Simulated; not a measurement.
# V_F (0) in a 384-atom cell of CaF2 (Fm-3m)

Wanted: the geometry of V_F at charge 0 in CaF2 (Fm-3m), and the states that it brings. We take a cell of 384 host atoms with 1 F taken out.

Calculated with an electronic-structure code; plane-wave PAW DFT, PBEsol; relaxation and single points of a defect supercell.

**1. The starting structure**

The cell holds 383 atoms: 128 Ca and 255 F. Cell: a = 18.776 Å, b = 18.776 Å, c = 18.776 Å, α = 109.5°, β = 109.5°, γ = 109.5°. It derives from CaF2 (space group Fm-3m). Nearest the centre at fractional (0.500, 0.500, 0.375): Ca293 at 2.35 Å, Ca290 at 2.35 Å, Ca336 at 2.35 Å, Ca16 at 2.35 Å, F125 at 2.71 Å, F32 at 2.71 Å, F212 at 2.71 Å, F310 at 2.71 Å.

The host's dielectric constants go in as inputs: 2.32 for the electrons alone, 8.08 with the ions, computed on the host (DFPT, PBEsol).

The cell's shortest repeat is 18.8 Å.

The total moment is held at 1 μB.

**2. Geometry, PBEsol**

Each atom starts 0.04 Å or so off its site in a random direction: a symmetric start keeps its symmetry, and would miss off-centre moves and Jahn–Teller distortions. Forces are taken at the zone centre alone. The electron count is odd, so at least one spin is unpaired; this run locks the moment at 1 μB.

Contents of q0_M1.relax/input.yaml:

```yaml
crystal:
  lattice:
    - [-5.42030279, 5.42030279, 5.42030279]
    - [5.42030279, -5.42030279, 5.42030279]
    - [5.42030279, 5.42030279, -5.42030279]
  atoms:
    - { symbol: Ca, position: [0.0, 0.0, 0.0] }
    - { symbol: Ca, position: [0.0, 0.25, 0.75] }
    - { symbol: Ca, position: [0.0, 0.5, 0.5] }
    - { symbol: Ca, position: [0.0, 0.75, 0.25] }
    - { symbol: Ca, position: [0.25, 0.0, 0.75] }
    - { symbol: Ca, position: [0.25, 0.25, 0.5] }
    - { symbol: Ca, position: [0.25, 0.5, 0.25] }
    - { symbol: Ca, position: [0.25, 0.75, 0.0] }
    - { symbol: Ca, position: [0.5, 0.0, 0.5] }
    - { symbol: Ca, position: [0.5, 0.25, 0.25] }
    - { symbol: Ca, position: [0.5, 0.5, 0.0] }
    - { symbol: Ca, position: [0.5, 0.75, 0.75] }
    - { symbol: Ca, position: [0.75, 0.0, 0.25] }
    - { symbol: Ca, position: [0.75, 0.25, 0.0] }
    - { symbol: Ca, position: [0.75, 0.5, 0.75] }
    - { symbol: Ca, position: [0.75, 0.75, 0.5] }
    - { symbol: F, position: [0.0, 0.0, 0.25] }
    - { symbol: F, position: [0.0, 0.25, 0.0] }
    - { symbol: F, position: [0.0, 0.5, 0.75] }
    - { symbol: F, position: [0.0, 0.75, 0.5] }
    - { symbol: F, position: [0.25, 0.0, 0.0] }
    - { symbol: F, position: [0.25, 0.25, 0.75] }
    - { symbol: F, position: [0.25, 0.5, 0.5] }
    - { symbol: F, position: [0.25, 0.75, 0.25] }
    - { symbol: F, position: [0.5, 0.0, 0.75] }
    - { symbol: F, position: [0.5, 0.25, 0.5] }
    - { symbol: F, position: [0.5, 0.5, 0.25] }
    - { symbol: F, position: [0.5, 0.75, 0.0] }
    - { symbol: F, position: [0.75, 0.0, 0.5] }
    - { symbol: F, position: [0.75, 0.25, 0.25] }
    - { symbol: F, position: [0.75, 0.5, 0.0] }
    - { symbol: F, position: [0.75, 0.75, 0.75] }
    - { symbol: F, position: [0.0, 0.0, 0.75] }
    - { symbol: F, position: [0.0, 0.25, 0.5] }
    - { symbol: F, position: [0.0, 0.5, 0.25] }
    - { symbol: F, position: [0.0, 0.75, 0.0] }
    - { symbol: F, position: [0.25, 0.0, 0.5] }
    - { symbol: F, position: [0.25, 0.25, 0.25] }
    - { symbol: F, position: [0.25, 0.5, 0.0] }
    - { symbol: F, position: [0.25, 0.75, 0.75] }
    - { symbol: F, position: [0.5, 0.0, 0.25] }
    - { symbol: F, position: [0.5, 0.25, 0.0] }
    - { symbol: F, position: [0.5, 0.5, 0.75] }
    - { symbol: F, position: [0.5, 0.75, 0.5] }
    - { symbol: F, position: [0.75, 0.0, 0.0] }
    - { symbol: F, position: [0.75, 0.25, 0.75] }
    - { symbol: F, position: [0.75, 0.5, 0.5] }
    - { symbol: F, position: [0.75, 0.75, 0.25] }
  supercell: [2, 2, 2]
  defects: [{ vacancy: 320 }]
basis:
  ecutwfc: 420
  xc_grid: 2
hamiltonian:
  xc: pbesol
  pseudopotentials: { kind: paw, paw: { folder: soft_1 }, xc_functional: pbe }
kpoints:
  mp_grid: { grid: [1, 1, 1] }
magnetization:
  spin_polarized: true
  initial_magnetization: 1
  spin_locking: { lock_magnetization: hard }
scf:
  occupations: { method: fixed }
  max_iter: 80
output:
  forces: true
  charged_corrections:
    epsilon: 2.32
    static_epsilon: 8.08
    defect_position: [0.5, 0.5, 0.375]
relax:
  f_tol: 0.02
  max_steps: 60
  random_displacement: { amplitude: 0.04, seed: 363 }
checkpoint:
  write: "../q0_M1.relax.run"
  compress: false
  write_wavefunctions: true
  write_every: 100000
```

Command:

```sh
$ dft run input.yaml --threads 32 --pin off --max-ram 84787MiB --backend cuda --events-out ev --progress --plain --runs-dir out --max-vram 78GiB
```

Numbers of over 12 decimals in the logs are rounded to 6 here.

What it wrote:

```text
[... repeated set-up lines and file paths are left out, and long positions are rounded to six places ...]
Engine: dft, aarch64-unknown-linux-gnu
Pseudopotentials: kind: paw
Pseudopotential: Ca, paw, valence charge 10, recommended cutoff 420 eV (normal), soft_1/Ca.paw
Pseudopotential: F, paw, valence charge 7, recommended cutoff 420 eV (normal), soft_1/F.paw
Functional definition: PBEsol
  exchange = pbesol_x
  correlation = pbesol_c
[...]
Crystal: 383 atoms, lattice volume = 5095.897 Å³
Basis set: ecut = 420 eV, 99417 PW (Γ), exchange–correlation on 256×256×256 points (8 copies of the dense FFT grid, shifted against one another)
Bands: 1916, of which v1, the nominal top of the filled ones, is band 1533 counted from 1 (1532 counted from 0)
Symmetry: 1 space group operations
k-points: 1
Non-local potential: Ca, projectors of the file, l = 0: 3, l = 1: 2, l = 2: 2
Non-local potential: F, projectors of the file, l = 0: 2, l = 1: 2, l = 2: 1
PAW form: soft (Blöchl's): semilocal exchange-correlation on the pseudo side does not see the compensation charge
PAW frozen core: Ca, regenerated for the run's functional, and the local potential with it (the file was generated under x = pbe(κ = 0.804, μ = 0.219515), c = pbe(β = 0.066725))
PAW frozen core: F, regenerated for the run's functional, and the local potential with it (the file was generated under x = pbe(κ = 0.804, μ = 0.219515), c = pbe(β = 0.066725))
PAW one-centre angular grid: Ca, 110 points (default); XC on 64 Gauss nodes
PAW one-centre angular grid: F, 110 points (default); XC on 64 Gauss nodes
Initial density: superposition of atomic densities (chi_scale 0.1, normalization cell, long waves kept (reshape's long-wave potential 0.38 eV rms))
Starting moments: Σ|m| = 1 μB on 383 of 383 sites
Initial wavefunctions: pseudopotential atomic-orbital guess
[...]
Functional: x = pbesol(κ = 0.804, μ = 0.123457), c = pbesol(β = 0.046)
SCF iter   1: F=—  HF=-434928.582975 eV  |Δ(HF+E_count)|=         —  Δρ=8.69e-2 (↑8.69e-2 ↓8.68e-2)  dr2=1.46e3  dr2_m=5.88e-2  M=1.000 μB ∫|m|=1.103 μB  Hψ=15496
preconditioner: auto → Resta (q_TF=auto, 2.507 Å⁻¹)  ε∞=3.8  [insulator: Δε(μ)=0.662 eV  Ē_g=16.485 eV  n_scr=1408 (ndim 8)  ℏωp=27.6 eV  f_vac=0.000  ε∞_Penn≈3.8]
spin=Collinear: Resta preconditioning applied to the charge; magnetization (m = ρ↑ − ρ↓) channel mixes plain (no charge-response kernel on spin).
SCF iter   2: F=—  HF=-434589.077438 eV  |Δ(HF+E_count)|=    3.40e2  Δρ=2.66e-2 (↑2.66e-2 ↓2.65e-2)  dr2=2.20e2  dr2_m=4.01e-2  M=1.000 μB ∫|m|=1.062 μB  Hψ=8154
[...]
SCF iter  11: F=-434508.560500 eV  HF=-434508.560501 eV  |Δ(HF+E_count)|=   1.85e-5  Δρ=2.73e-6 (↑2.73e-6 ↓2.69e-6)  dr2=8.72e-7  dr2_m=2.98e-10  M=1.000 μB ∫|m|=1.012 μB  Hψ=8168
SCF 1 converged in 11 iterations: F = -434508.560500 eV  dr2 = 8.72e-7
  greatest PAW one-centre occupation: 0.996 electrons in one spin orbital (limit 2), on the Ca atom at site 289 (counted from 0), in its partial waves of l = 0
relax step   1: F+E_penalty+E_count = -434508.56050032 eV  Δ(F+E_penalty+E_count) = +0.000e0 eV  max|allowed force component| = 7.026e-1 eV/Å  Δτ_max = 0.0000 Å  (11 SCF iters, dr2 threshold 1.00e-5 eV, accepted)
[... the SCF cycles and remarks between the steps are left out from here to the last step ...]
relax step   2: F+E_penalty+E_count = -434510.09880438 eV  Δ(F+E_penalty+E_count) = -1.538e0 eV  max|allowed force component| = 2.528e-1 eV/Å  Δτ_max = 0.0856 Å  (7 SCF iters, dr2 threshold 3.09e-5 eV, accepted)
relax step   3: F+E_penalty+E_count = -434510.54981892 eV  Δ(F+E_penalty+E_count) = -4.510e-1 eV  max|allowed force component| = 1.186e-2 eV/Å  Δτ_max = 0.0448 Å  (7 SCF iters, dr2 threshold 3.99e-6 eV, accepted)
[...]
iter 1 solved again at ethr=4.52e-11 eV; its pass at ethr=3.10e-3 eV (dr2=1.39e-6 eV) is discarded
SCF iter   1: F=—  HF=-434510.549819 eV  |Δ(HF+E_count)|=         —  Δρ=3.38e-6 (↑3.38e-6 ↓3.35e-6)  dr2=1.42e-6  dr2_m=1.34e-9  M=1.000 μB ∫|m|=1.013 μB  Hψ=9294
[...]
SCF iter   2: F=—  HF=-434510.549819 eV  |Δ(HF+E_count)|=   5.75e-8  Δρ=1.34e-6 (↑1.34e-6 ↓1.31e-6)  dr2=3.11e-7  dr2_m=7.25e-10  M=1.000 μB ∫|m|=1.013 μB  Hψ=4605
SCF iter   3: F=-434510.549820 eV  HF=-434510.549819 eV  |Δ(HF+E_count)|=   2.39e-7  Δρ=5.70e-7 (↑5.70e-7 ↓5.69e-7)  dr2=9.20e-8  dr2_m=1.98e-10  M=1.000 μB ∫|m|=1.013 μB  Hψ=8347
SCF 4 converged in 3 iterations: F = -434510.549820 eV  dr2 = 9.20e-8
relax step   4: F+E_penalty+E_count = -434510.54981967 eV  Δ(F+E_penalty+E_count) = -7.531e-7 eV  max|allowed force component| = 1.191e-2 eV/Å  Δτ_max = 0.0000 Å  (3 SCF iters, accepted)
[...]
NSCF: frozen V_eff on 1 k-points
the band table was solved once a step of the walk had ended and its energy, with any forces and stress, was formed, with the checks that follow a solve (16227 applications of the Hamiltonian). They found nothing against the state; [...]
SCF converged after 3 iterations
Magnetization: 1.0000 μB (1533.0000 up, 1532.0000 down)
Absolute magnetization: 1.0158 μB (∫|ρ↑−ρ↓|, with the PAW one-centre terms)
Spin contamination: 0.0008 ħ² per cell (⟨S²⟩ above its minimum at these occupations)
Per-site moments (μB) at R_I (Å): [(3.342844971517098e-6, 0.967596), (1.1679237640587645e-6, 0.967455), (3.257874772266526e-6, 0.967482), [... 6 left out ...]
Free energy (F): -434510.549820 eV
Harris-Foulkes:  -434510.549819 eV  (|F-HF|=1.84e-7)
Internal energy: -434510.549820 eV  (E = F + TS)
E sigma→0 (E₀):  -434510.549820 eV
Fermi energy:    9.133901 (↑ 9.133901, ↓ 3.421104) eV
--- Per-component energies (eV) ---
  E_band       = -23318.699847
  E_kinetic    = 83117.113354
  E_local      = -227872.155660  (includes V_loc(G=0)·N_el)
  E_nonlocal   = 33954.570997
  E_hartree    = 80381.350584
  E_xc         = -35776.183516
  E_vxc        = -45490.486025  (∫ρ·V_xc dr)
  E_paw        = -158504.656212  (= ΣΔE_a)
  E_vpaw       = -27790.620794  (= ΣTr[D̂ρ^β])
  E_aug_tail   = 0.177696  (compensation charges beyond the density's cutoff)
  E_ewald      = -209836.795633
  E_core_change = 26.028571  (= ΣΔE_core)
  E_smearing   = -0.000000  (= −TS)
  E_closure    = -0.000000  (closes the sum)
  Σ components = -434510.549820   (vs F -434510.549820, Δ=0.00e0)
--- Forces (eV/Å), atoms counted from 1 ---
  atom   1  Ca    -0.00100965    -0.00565225     0.00283498
  atom   2  Ca     0.00524230    -0.00107905    -0.00116003
  [... 4 atoms left out ...]
  [... 377 more lines of this table ...]
  max |Σ_I F_I| component: 1.07e-4 eV/Å
--- Band table (eV) ---
  k-point 0 ↑: bands = ["-32.2864", "-32.2772", "-32.2760", "-32.2750", "-32.2731", "-32.2721", "-32.2719", "-32.2715", "-32.2712", [... rest cut ...]
  k-point 0 ↓: bands = ["-32.2860", "-32.2768", "-32.2755", "-32.2746", "-32.2729", "-32.2718", "-32.2715", "-32.2713", "-32.2711", [... rest cut ...]
--- Relaxed structure (4 steps of the walk, 4 accepted, 0 SCFs on fresh bases) ---
  F+E_penalty+E_count = -434510.54981967 eV   max|allowed force component| = 1.191e-2 eV/Å
  atoms:
    - { symbol: Ca, position: [-0.000260, -0.000125, -0.000141] }
    - { symbol: Ca, position: [4.1911813696990374e-5, 0.125047, 0.374961] }
    [... 4 atoms left out ...]
  [... 377 more lines of this table ...]
```

Wall time 23 s (1 × NVIDIA GB200 with 32 threads of Arm Neoverse V2, shared host); peak memory 11 GiB.

The steps of the relaxation:

| step | energy less that of the first step (eV) | largest force component (eV/Å) |
| --- | --- | --- |
| 1 | 0.0000 | 0.7026 |
| 2 | -1.5383 | 0.2528 |
| 3 | -1.9893 | 0.0119 |
| 4 | -1.9893 | 0.0119 |

The atoms that moved most (Å, from the sites as typed, ahead of the random displacement):

| atom | dx | dy | dz | length |
| --- | --- | --- | --- | --- |
| Ca290 | 0.019 | -0.019 | 0.019 | 0.033 |
| Ca293 | -0.017 | 0.020 | 0.018 | 0.032 |
| Ca16 | -0.020 | -0.017 | -0.018 | 0.032 |
| Ca336 | 0.020 | 0.019 | -0.016 | 0.032 |
| F32 | -0.002 | -0.001 | 0.027 | 0.027 |
| F212 | 0.026 | 0.002 | 0.002 | 0.026 |
| F125 | 0.000 | 0.026 | -0.001 | 0.026 |
| F310 | 0.001 | -0.002 | -0.025 | 0.025 |

The largest force component ends at 0.0119 eV/Å, within the tolerance of 0.02 eV/Å. The energy fell by 1.99 eV, counted from the randomly displaced start.

The atoms nearest to the centre after the run:

| atom | distance (Å) |
| --- | --- |
| Ca336 | 2.378 |
| Ca293 | 2.378 |
| Ca16 | 2.380 |
| Ca290 | 2.381 |
| F32 | 2.683 |
| F212 | 2.683 |
| F310 | 2.686 |
| F125 | 2.686 |
| F356 | 2.688 |
| F353 | 2.689 |

**3. Single point**

Contents of q0_M1.gamma/input.yaml:

```yaml
crystal:
  checkpoint: "../q0_M1.relax.run"
  host: checkpoint
basis:
  ecutwfc: 420
  xc_grid: 2
hamiltonian:
  xc: pbesol
  pseudopotentials: { kind: paw, paw: { folder: soft_1 }, xc_functional: pbe }
kpoints:
  mp_grid: { grid: [1, 1, 1] }
magnetization:
  spin_polarized: true
  initial_magnetization: 1
  spin_locking: { lock_magnetization: hard }
scf:
  occupations: { method: fixed }
  max_iter: 80
output:
  forces: true
  charged_corrections:
    epsilon: 2.32
    static_epsilon: 8.08
    defect_position: [0.5, 0.5, 0.375]
  eigenvalues: true
checkpoint:
  read: "../q0_M1.relax.run"
  write: "../q0_M1.gamma.run"
  compress: false
  write_wavefunctions: false
  write_every: 100000
```

What it wrote:

```text
[...]
crystal.checkpoint: the structure is that of <dir>, a `relax` run, at its step 4: its result, under pbesol at a charge of 0 e; 383 atoms read, 0 with a starting moment; crystal.structure_sha256 for this input is
[...]
device memory: the entry about to start is reckoned to put 35.4 GiB on a device that reports 173.6 GiB free (of which the cap on the GPU budget leaves the run 78.0 GiB)
GPU FFT provider: cuFFT
GPU libraries: cuBLAS 13.8.1, cuFFT 12.4.0, cuSOLVER 12.3.2
GPU matrix products: emulated (plane waves: as basis.precision tells), large ones in fixed point in workspaces of 1.00 GiB
Crystal: 383 atoms, lattice volume = 5095.897 Å³
Basis set: ecut = 420 eV, 99417 PW (Γ), exchange–correlation on 256×256×256 points (8 copies of the dense FFT grid, shifted against one another)
Bands: 1916, of which v1, the nominal top of the filled ones, is band 1533 counted from 1 (1532 counted from 0)
Symmetry: 1 space group operations
[...]
k-points: 1
[...]
Starting moments: Σ|m| = 1 μB on 383 of 383 sites; this step starts from the density that it was given
[...]
GPU buffer pool allocated for 2097152 grid points (all kernels)
GPU transforms: local potential and band sums: pruned to the plane-wave sphere, on 125×125×125
[...]
SCF iter   1: F=—  HF=-434510.549819 eV  |Δ(HF+E_count)|=         —  Δρ=5.70e-7 (↑5.70e-7 ↓5.69e-7)  dr2=9.19e-8  dr2_m=1.98e-10  M=1.000 μB ∫|m|=1.013 μB  Hψ=9289
[...]
SCF iter   2: F=-434510.549820 eV  HF=-434510.549820 eV  |Δ(HF+E_count)|=   6.99e-8  Δρ=4.58e-7 (↑4.58e-7 ↓4.57e-7)  dr2=6.27e-8  dr2_m=1.06e-10  M=1.000 μB ∫|m|=1.013 μB  Hψ=5171
SCF 1 converged in 2 iterations: F = -434510.549820 eV  dr2 = 6.27e-8
[...]
SCF converged after 2 iterations
Magnetization: 1.0000 μB (1533.0000 up, 1532.0000 down)
Absolute magnetization: 1.0158 μB (∫|ρ↑−ρ↓|, with the PAW one-centre terms)
[...]
Per-site moments (μB) at R_I (Å): [(3.3431168192669208e-6, 0.967596), (1.1671270178752515e-6, 0.967455), (3.2570517643261213e-6, 0.967482), [... 6 left out ...]
Free energy (F): -434510.549820 eV
[...]
Internal energy: -434510.549820 eV  (E = F + TS)
E sigma→0 (E₀):  -434510.549820 eV
Fermi energy:    9.133898 (↑ 9.133898, ↓ 3.421104) eV
[...]
--- Forces (eV/Å), atoms counted from 1 ---
  atom   1  Ca    -0.00100932    -0.00564696     0.00284067
  atom   2  Ca     0.00524637    -0.00108071    -0.00115065
  [... 4 atoms left out ...]
  [... 377 more lines of this table ...]
  max |Σ_I F_I| component: 1.99e-4 eV/Å
--- Band table (eV) ---
[...]
```

Elapsed: 6.7 s, on 1 × NVIDIA GB200 with 32 threads; peak memory 5.7 GiB.

The largest moments in the atoms' spheres: Ca336 0.03, Ca293 0.03, Ca290 0.03, Ca16 0.03, F310 0.01, F32 0.01 μB.

(Continued in part 2 of 2.)

[Logs are printed without paths, hosts, clocks, repeated set-up lines and the standing remarks that a program may print on its own settings, such as how far it seeks lower states.]

[Hosts, paths, dates, database ids (printed as entryN), source tags and the programs' standing remarks are cut or masked in the printed files.]

[A defect's name tells the site on which it was built; relaxed atoms can leave that site.]

[For some hosts the program warned that the k-mesh of the response run may be too coarse for force constants and the static dielectric constant; such warnings are not shown here.]
